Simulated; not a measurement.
# Cost against accuracy in the optics of MoSe2 (model structure)

How far do the settings move the optical read-outs of MoSe2 (model structure)? The structure is a model built here, which may or may not match a known phase.

Main program and level: unnamed code; DFT, PBE, plane-wave PAW, default files, scalar-relativistic, independent-particle optical response without local fields.

This is a report of a sequence of runs, with most program output left out.

## 1. The structure

The cell holds 3 atoms: 1 Mo and 2 Se. Its edges and angles: a = 3.253 Å, b = 5.635 Å, c = 30.467 Å, α = 90.0°, β = 90.0°, γ = 30.0°. All Te replaced by Se in a single layer of Te2Mo. Vacuum lies along c. The height across the vacuum is the one that the program set for its solve, not the one typed.

Coordinates:

```cif
data_structure
_symmetry_space_group_name_H-M 'P 1'
_symmetry_Int_Tables_number 1
_cell_length_a 3.2531
_cell_length_b 5.6345
_cell_length_c 30.4671
_cell_angle_alpha 90.000
_cell_angle_beta 90.000
_cell_angle_gamma 30.000
_cell_volume 279.23
loop_
_atom_site_label
_atom_site_type_symbol
_atom_site_fract_x
_atom_site_fract_y
_atom_site_fract_z
_atom_site_occupancy
Mo1 Mo 0.00000 0.66667 0.32174 1
Se2 Se 0.00000 0.00000 0.37645 1
Se3 Se 0.00000 0.00000 0.26704 1
```

## 2. Relaxation

The structure was built or cut out here, so it is relaxed before any spectrum is computed.

This step: DFT, PBE, plane-wave PAW, default files, scalar-relativistic, relaxation.

input.yaml

```yaml
crystal:
  lattice:
    - [3.25310772, 0.0, 0.0]
    - [4.87966158, 2.81727393, 0.0]
    - [0.0, 0.0, 19.6051888]
  atoms:
    - { symbol: Mo, position: [0.0, 0.66666667, 0.5] }
    - { symbol: Se, position: [0.0, 0.0, 0.58501683] }
    - { symbol: Se, position: [0.0, 0.0, 0.41498317] }
  periodic: [true, true, false]
kpoints:
  mp_grid: { grid: [16, 16, 1] }
scf:
  occupations: { method: fermi_dirac, width: 0.05 }
hamiltonian:
  xc: pbe
  pseudopotentials: { kind: paw }
output:
  forces: true
  stress: true
relax:
  f_tol: 0.02
  max_steps: 50
  cell: {}
```

Started as:

```sh
$ dft run input.yaml --threads 4 --pin off --max-ram 8192MiB --backend cpu --events-out ev --progress --plain --runs-dir out
```

The job ended after 32 s (4 threads of Intel Xeon Platinum 8259CL at 2.50GHz (Skylake/Cascade Lake), shared host; peak memory 0.78 GiB; 1.9 min of CPU time).

With the open boundary the program solves in a cell lengthened to 30.5 Å along the normal; volumes below are of that cell.

The steps of the relaxation:

```csv
step,energy less that of the first step (eV),largest force component (eV/Å),volume (Å³)
1,0.0000,0.4371,279.23
2,-0.0402,0.1937,293.73
3,-0.0445,0.0328,291.55
4,-0.0446,0.0153,290.38
5,-0.0447,0.0001,290.79
6*,-0.0450,0.0000,290.79
```

Relaxation steps marked * repeat the geometry before them on a plane-wave basis chosen anew for their cell, so energy and pressure can jump there.

Forces are held to the 12 operations that the run works with; a distortion that breaks them can't arise in this run.

```csv
cell as run,before,after,change
a (Å),3.253,3.320,+2.0 %
b (Å),5.635,5.750,+2.0 %
```

The relaxed structure:

```
Mo Se
1.0
     3.31976    0.00000    0.00000
     4.97964    2.87499    0.00000
     0.00000    0.00000   30.46708
Mo Se
1 2
Direct
  0.00000 0.66667 0.32174
  0.00000 0.00000 0.37652
  0.00000 0.00000 0.26697
```

The relaxation ends with a largest force component of 4.9e-5 eV/Å.

## 3. Spectrum

The spectrum is a sum over vertical transitions between filled and empty bands at the fixed density, so many empty bands are needed.

This step: DFT, PBE, plane-wave PAW, default files, scalar-relativistic, independent-particle optical response without local fields.

input.yaml

```yaml
crystal:
  lattice:
    - [3.3197577464, 0.0, 0.0]
    - [4.9796366196, 2.8749945428, 0.0]
    - [0.0, 0.0, 18.34]
  atoms:
    - { symbol: Mo, position: [0.0, 0.6666666667, 0.5] }
    - { symbol: Se, position: [0.0, 0.0, 0.5910001356] }
    - { symbol: Se, position: [0.0, 0.0, 0.4089998644] }
kpoints:
  mp_grid: { grid: [16, 16, 1] }
scf:
  occupations: { method: fixed }
hamiltonian:
  xc: pbe
  pseudopotentials: { kind: paw }
output:
  optics:
    e_range: [0, 15]
    de: 0.05
    sigma: 0.05
    nscf_kmesh: { grid: [30, 30, 1] }
    bands: { spectra_wanted_up_to: 15 }
```

Elapsed: 58 s, on 4 threads; peak memory 1.9 GiB.

Read-outs, printed or worked out from the files:

| Property | Result |
| --- | --- |
| static polarisability along x | 8.470 Å |
| onset (0.5 % absorbance, or the direct gap if higher) | 1.449 eV |
| strongest absorbance peak | 2.367 eV |
| peak absorbance | 25.62 % |
| least direct gap on the mesh | 1.449 eV |
| bands summed | 62 |
| spectra valid up to | 21.12 eV |
| program's estimate of the k-sum error in Im epsilon | 0.07 % |
| electrons in the f-sum | 22.01 |

The absorbance of the free sheet, E ∥ x or y has structure finer than the step of the table below, so its rows give means over 0.25 eV, whole bins alone (the curve runs from 0 to 15 eV). Peaks (eV: height): 2.350: 25.2, 3.000: 24.2, 3.900: 23.0, 4.650: 18.2, 5.850: 18.9, 9.750: 18.3, 10.500: 16.3.

Absorbance of the free sheet, E ∥ x or y against photon energy; means over each step:

```csv
photon energy (eV),"absorbance of the free sheet, E ∥ x or y (%)"
1.00,0
1.25,0.0212
1.50,3.22
1.75,4.66
2.00,5.73
2.25,14.6
2.50,20.0
2.75,11.0
3.00,20.1
3.25,20.1
3.50,14.9
3.75,16.0
4.00,19.6
4.25,14.9
4.50,14.9
4.75,15.8
5.00,13.7
5.25,13.7
5.50,15.3
5.75,17.6
6.00,12.7
6.25,9.65
6.50,5.52
6.75,7.85
7.00,7.29
7.25,6.16
7.50,3.39
7.75,6.60
8.00,8.11
8.25,6.08
8.50,7.00
8.75,7.79
9.00,8.65
9.25,11.0
9.50,15.1
9.75,17.4
10.00,16.0
10.25,13.3
10.50,14.9
10.75,12.9
11.00,14.0
11.25,13.6
11.50,12.3
11.75,9.20
12.00,9.65
12.25,10.2
12.50,11.0
12.75,10.4
13.00,7.56
13.25,7.24
13.50,7.77
13.75,8.14
14.00,8.50
14.25,7.11
14.50,6.88
14.75,8.53
```

## 4. Spin-orbit coupling

Spin-orbit coupling splits p, d and f bands, most on heavy atoms, and doubles the states to solve for.

This step: DFT, PBE, plane-wave PAW, default files, with spin-orbit coupling, independent-particle optical response without local fields.

Changes to input.yaml since step 3:

```diff
@@ -15,3 +15,6 @@
   xc: pbe
-  pseudopotentials: { kind: paw }
+  pseudopotentials: { kind: paw_fr }
+magnetization:
+  noncollinear: true
+  spin_orbit: true
 output:
```

The job ended after 6 min (4 threads; peak memory 4.6 GiB; 21 min of CPU time).

Read-outs, printed or worked out from the files:

| Quantity | Value |
| --- | --- |
| static polarisability along x | 8.504 Å |
| onset (0.5 % absorbance, or the direct gap if higher) | 1.341 eV |
| strongest absorbance peak | 2.443 eV |
| peak absorbance | 26.86 % |
| least direct gap on the mesh | 1.341 eV |
| bands summed | 123 |
| spectra valid up to | 21.06 eV |
| program's estimate of the k-sum error in Im epsilon | 0.91 % |
| electrons in the f-sum | 21.97 |

The absorbance of the free sheet has structure finer than the step of the table below, so its rows give means over 0.25 eV, whole bins alone (the curve runs from 0 to 15 eV). Peaks (eV: height): base run 2.350: 25.2, 3.000: 24.2, 3.900: 23.0, 4.650: 18.2, 5.850: 18.9, 9.750: 18.3, 10.500: 16.3; spin-orbit coupling 2.450: 26.8, 3.000: 23.7, 3.300: 20.9, 3.900: 20.7, 5.850: 19.9, 6.750: 8.26, 9.800: 17.9.

The runs together. Absorbance of the free sheet against photon energy; means over each step:

```csv
photon energy (eV),base run (%),spin-orbit coupling (%)
1.00,0,0
1.25,0.0212,0.379
1.50,3.22,2.93
1.75,4.66,4.66
2.00,5.73,5.86
2.25,14.6,14.9
2.50,20.0,20.2
2.75,11.0,11.9
3.00,20.1,20.0
3.25,20.1,19.4
3.50,14.9,15.2
3.75,16.0,15.9
4.00,19.6,18.0
4.25,14.9,15.9
4.50,14.9,15.3
4.75,15.8,15.6
5.00,13.7,13.2
5.25,13.7,13.8
5.50,15.3,15.2
5.75,17.6,17.1
6.00,12.7,13.2
6.25,9.65,9.87
6.50,5.52,5.75
6.75,7.85,7.93
7.00,7.29,7.59
7.25,6.16,5.72
7.50,3.39,3.77
7.75,6.60,6.72
8.00,8.11,7.96
8.25,6.08,6.18
8.50,7.00,6.81
8.75,7.79,7.95
9.00,8.65,8.63
9.25,11.0,11.0
9.50,15.1,15.2
9.75,17.4,17.2
10.00,16.0,15.9
10.25,13.3,13.2
10.50,14.9,14.7
10.75,12.9,13.0
11.00,14.0,13.9
11.25,13.6,13.7
11.50,12.3,12.3
11.75,9.20,9.26
12.00,9.65,9.70
12.25,10.2,10.1
12.50,11.0,10.8
12.75,10.4,10.6
13.00,7.56,7.67
13.25,7.24,7.29
13.50,7.77,7.82
13.75,8.14,8.09
14.00,8.50,8.41
14.25,7.11,7.18
14.50,6.88,7.00
14.75,8.53,8.47
```

The static polarisability goes from 8.47 to 8.50 Å, the least direct gap goes from 1.45 to 1.34 eV, the onset goes from 1.45 to 1.34 eV and the strongest peak goes from 2.37 to 2.44 eV, at 6.3 times the base run's time.

## 5. Sum at the mesh points, 28×28×1

How good is the plain sum over mesh points?

This step: DFT, PBE, plane-wave PAW, default files, scalar-relativistic, independent-particle optical response without local fields.

input.yaml, the sections that differ from step 4:

```yaml
hamiltonian:
  xc: pbe
  pseudopotentials: { kind: paw }
output:
  optics:
    e_range: [0, 15]
    de: 0.05
    sigma: 0.05
    nscf_kmesh: { grid: [28, 28, 1] }
    kdotp_interpolation: "off"
    bands: { spectra_wanted_up_to: 15 }
# crystal, kpoints, scf: as in step 4
# magnetization: removed
```

Elapsed: 35 s, on 4 threads; peak memory 1.3 GiB; 2.2 min of CPU time.

Numbers from this step:

* static polarisability along x: 8.470 Å
* least direct gap on the mesh: 1.476 eV
* bands summed: 62
* spectra valid up to: 21.29 eV
* electrons in the f-sum: 21.99

The sum runs over mesh points 0.14 Å⁻¹ apart with no interpolation, so peaks are partly noise of the mesh and static values carry its error.

The absorbance of the free sheet has structure finer than the step of the table below, so its rows give means over 0.25 eV, whole bins alone (the curve runs from 0 to 15 eV). Peaks (eV: height): base run 2.350: 25.2, 3.000: 24.2, 3.900: 23.0, 4.650: 18.2, 5.850: 18.9, 9.750: 18.3, 10.500: 16.3; sum at the mesh points, 28×28×1 2.400: 25.0, 3.000: 23.9, 3.250: 25.4, 3.500: 21.8, 3.900: 26.6, 4.200: 21.5, 9.750: 19.4.

The runs together. The absorbance of the free sheet by photon energy; means over each step:

```csv
photon energy (eV),base run (%),"sum at the mesh points, 28×28×1 (%)"
1.00,0,0
1.25,0.0212,0.0172
1.50,3.22,3.20
1.75,4.66,4.72
2.00,5.73,5.77
2.25,14.6,14.5
2.50,20.0,20.1
2.75,11.0,11.0
3.00,20.1,19.8
3.25,20.1,19.9
3.50,14.9,15.7
3.75,16.0,14.5
4.00,19.6,18.4
4.25,14.9,15.6
4.50,14.9,15.3
4.75,15.8,15.5
5.00,13.7,13.8
5.25,13.7,13.3
5.50,15.3,15.4
5.75,17.6,17.4
6.00,12.7,12.7
6.25,9.65,9.73
6.50,5.52,5.31
6.75,7.85,8.02
7.00,7.29,7.11
7.25,6.16,6.26
7.50,3.39,3.31
7.75,6.60,6.80
8.00,8.11,8.01
8.25,6.08,6.13
8.50,7.00,6.90
8.75,7.79,8.08
9.00,8.65,8.46
9.25,11.0,11.2
9.50,15.1,14.6
9.75,17.4,17.4
10.00,16.0,15.8
10.25,13.3,13.6
10.50,14.9,14.6
10.75,12.9,12.8
11.00,14.0,14.0
11.25,13.6,13.3
11.50,12.3,12.6
11.75,9.20,8.49
12.00,9.65,10.6
12.25,10.2,9.28
12.50,11.0,11.3
12.75,10.4,10.8
13.00,7.56,7.23
13.25,7.24,7.24
13.50,7.77,7.58
13.75,8.14,8.40
14.00,8.50,8.50
14.25,7.11,6.87
14.50,6.88,7.13
14.75,8.53,8.51
```

The static polarisability stays at 8.47 Å and the least direct gap goes from 1.45 to 1.48 eV, in 60 % of the base run's time.

## 6. Another setting tried

In this try the input is made faulty on purpose, to show what that does.

Changes to input.yaml since step 5:

```diff
@@ -13,2 +13,3 @@
   occupations: { method: fixed }
+  max_iter: 60
 hamiltonian:
@@ -21,4 +22,4 @@
     sigma: 0.05
-    nscf_kmesh: { grid: [28, 28, 1] }
-    kdotp_interpolation: "off"
+    nscf_kmesh: { grid: [30, 30, 1] }
     bands: { spectra_wanted_up_to: 15 }
+    scissors: -20.0
```

Elapsed: 84 s, on 4 threads; peak memory 1.8 GiB.

The run ended with an error after its SCF cycle had converged; no result of it is taken.

The program's message: “Error: optics analysis refused: output.optics.scissors = -20 eV cannot be applied: the least direct gap is 1.448953 eV, at k = (0.333333, 0.000000, 0.000000) in fractional coordinates (k-point 90, sol …”

The fault put into the input: a negative scissors shift larger than the direct gap (output.optics.scissors = -20.0).

The base run's input doesn't have this fault.

## 7. Settings drawn wide

A setting or two is moved away from the usual value to see whether the spectrum cares.

This step: DFT, PBEsol, plane-wave PAW, default files, scalar-relativistic, independent-particle optical response without local fields.

Changes to input.yaml since step 6:

```diff
@@ -12,6 +12,5 @@
 scf:
-  occupations: { method: fixed }
-  max_iter: 60
+  occupations: { method: tetrahedron }
 hamiltonian:
-  xc: pbe
+  xc: pbesol
   pseudopotentials: { kind: paw }
@@ -24,2 +23 @@
     bands: { spectra_wanted_up_to: 15 }
-    scissors: -20.0
```

The job ended after 56 s (4 threads; peak memory 1.8 GiB).

This step gave:

```
static polarisability along x                         : 8.516 Å
onset (0.5 % absorbance, or the direct gap if higher) : 1.451 eV
strongest absorbance peak                             : 3.010 eV
least direct gap on the mesh                          : 1.451 eV
spectra valid up to                                   : 21.21 eV
program's estimate of the k-sum error in Im epsilon   : 0.07 %
electrons in the f-sum                                : 22.04
```

The absorbance of the free sheet has structure finer than the step of the table below, so its rows give means over 0.25 eV, whole bins alone (the curve runs from 0 to 15 eV). Peaks (eV: height): base run 2.350: 25.2, 3.000: 24.2, 3.900: 23.0, 4.650: 18.2, 5.850: 18.9, 9.750: 18.3, 10.500: 16.3; settings drawn wide 2.350: 25.5, 3.000: 26.7, 3.900: 23.0, 4.650: 18.6, 5.900: 19.1, 9.700: 17.9, 10.450: 16.5.

The runs together. Absorbance of the free sheet against photon energy; means over each step:

```csv
photon energy (eV),base run (%),settings drawn wide (%)
1.00,0,0
1.25,0.0212,0.0183
1.50,3.22,3.16
1.75,4.66,4.63
2.00,5.73,5.64
2.25,14.6,14.6
2.50,20.0,20.1
2.75,11.0,10.9
3.00,20.1,20.9
3.25,20.1,20.2
3.50,14.9,14.7
3.75,16.0,16.1
4.00,19.6,19.7
4.25,14.9,15.0
4.50,14.9,15.2
4.75,15.8,15.4
5.00,13.7,13.6
5.25,13.7,13.6
5.50,15.3,15.4
5.75,17.6,17.5
6.00,12.7,13.5
6.25,9.65,9.72
6.50,5.52,5.36
6.75,7.85,7.67
7.00,7.29,7.38
7.25,6.16,6.36
7.50,3.39,3.82
7.75,6.60,6.81
8.00,8.11,8.97
8.25,6.08,6.70
8.50,7.00,7.07
8.75,7.79,7.87
9.00,8.65,8.75
9.25,11.0,11.4
9.50,15.1,15.4
9.75,17.4,16.8
10.00,16.0,16.6
10.25,13.3,13.6
10.50,14.9,15.2
10.75,12.9,11.8
11.00,14.0,13.7
11.25,13.6,13.1
11.50,12.3,12.0
11.75,9.20,9.37
12.00,9.65,9.33
12.25,10.2,9.75
12.50,11.0,11.5
12.75,10.4,10.1
13.00,7.56,7.41
13.25,7.24,6.97
13.50,7.77,7.29
13.75,8.14,8.05
14.00,8.50,8.40
14.25,7.11,6.94
14.50,6.88,6.71
14.75,8.53,8.47
```

The static polarisability goes from 8.47 to 8.52 Å, the least direct gap stays at 1.45 eV, the onset stays at 1.45 eV and the strongest peak goes from 2.37 to 3.01 eV, at about the same cost.

## 8. Functional PBEsol

The cell stays as it is, so only the potential changes with the functional.

Changes to input.yaml since step 7:

```diff
@@ -12,3 +12,3 @@
 scf:
-  occupations: { method: tetrahedron }
+  occupations: { method: fixed }
 hamiltonian:
```

Elapsed: 58 s, on 4 threads; peak memory 1.8 GiB.

The absorbance of the free sheet has structure finer than the step of the table below, so its rows give means over 0.5 eV, whole bins alone (the curve runs from 0 to 15 eV). Peaks (eV: height): base run 2.35: 25.2, 3.00: 24.2, 3.90: 23.0, 4.65: 18.2, 5.85: 18.9, 9.75: 18.3, 10.50: 16.3; functional PBEsol 2.35: 25.5, 3.00: 26.7, 3.90: 23.0, 4.65: 18.6, 5.90: 19.1, 9.70: 17.9, 10.45: 16.5.

The runs together. Absorbance of the free sheet against photon energy; means over each step:

```csv
photon energy (eV),base run (%),functional PBEsol (%)
1.0,0,0
1.5,2.76,2.73
2.0,6.30,6.20
2.5,17.9,18.0
3.0,17.8,18.2
3.5,15.9,15.7
4.0,18.2,18.3
4.5,15.4,15.5
5.0,13.6,13.4
5.5,15.7,15.8
6.0,13.4,13.7
6.5,6.98,6.80
7.0,7.54,7.56
7.5,4.14,4.37
8.0,7.66,8.44
8.5,6.82,7.06
9.0,8.69,8.90
9.5,15.0,15.1
10.0,15.7,15.8
10.5,14.0,14.1
11.0,13.7,13.1
11.5,12.0,11.7
12.0,9.43,9.14
12.5,11.0,11.1
13.0,7.92,7.70
13.5,7.88,7.48
14.0,7.96,7.90
14.5,7.28,7.12
```

The static polarisability goes from 8.47 to 8.52 Å, the least direct gap stays at 1.45 eV, the onset stays at 1.45 eV and the strongest peak goes from 2.37 to 3.01 eV, at about the same cost.

## 9. Runs side by side

Missteps, static runs and runs along another axis are left out of this table.

Times are for 4 threads of Intel Xeon Platinum 8259CL at 2.50GHz (Skylake/Cascade Lake), shared host. Results by setting:

```csv
no.,run,least direct gap on the mesh (eV),static polarisability along x (Å),time,memory (GiB)
1,spectrum,1.449,8.470,58 s,1.9
2,spin-orbit coupling,1.341,8.504,6 min,4.6
3,"sum at the mesh points, 28×28×1 (k not converged)",1.476,8.470,35 s,1.3
4,settings drawn wide,1.451,8.516,56 s,1.8
5,functional PBEsol,1.451,8.516,58 s,1.8
```

## 10. Results

| Property | Result |
| --- | --- |
| static polarisability along x | 8.47 Å |
| onset (0.5 % absorbance, or the direct gap if higher) | 1.45 eV |
| strongest absorbance peak | 2.37 eV |
| peak absorbance | 25.6 % |

The static polarisability changes by under 1 % in “settings drawn wide”, “functional PBEsol”, “spin-orbit coupling” and “sum at the mesh points, 28×28×1”. Lines 0.05 eV wide carry a tail of absorption under the direct gap, past the threshold already at 1.40 eV. Across the runs of step 9 the least direct gap on the mesh runs from 1.34 eV (spin-orbit coupling) to 1.48 eV (sum at the mesh points, 28×28×1 (k not converged)), while the wall time spans a factor of 10. Excitons and phonon-assisted transitions are missing, and so are local fields; PBE gaps are as a rule too small, which pulls the onset down and the polarisability up. In the base run ε includes the program's bounded estimate of what the bands above those summed add. In the base run the cell is 18.3 Å high, and the in-plane polarisability is (ε − 1) times that height over 4π; a run in another cell uses its own height. Besides steps told in other documents, this task had 1 step that the program refused or didn't finish; those not told in a step above aren't shown.

[Logs are printed without paths, hosts, clocks, repeated set-up lines and the standing remarks that a program may print on its own settings, such as how far it seeks lower states.]

[Hosts, paths, dates, database ids (printed as entryN), source tags and the programs' standing remarks are cut or masked in the printed files.]
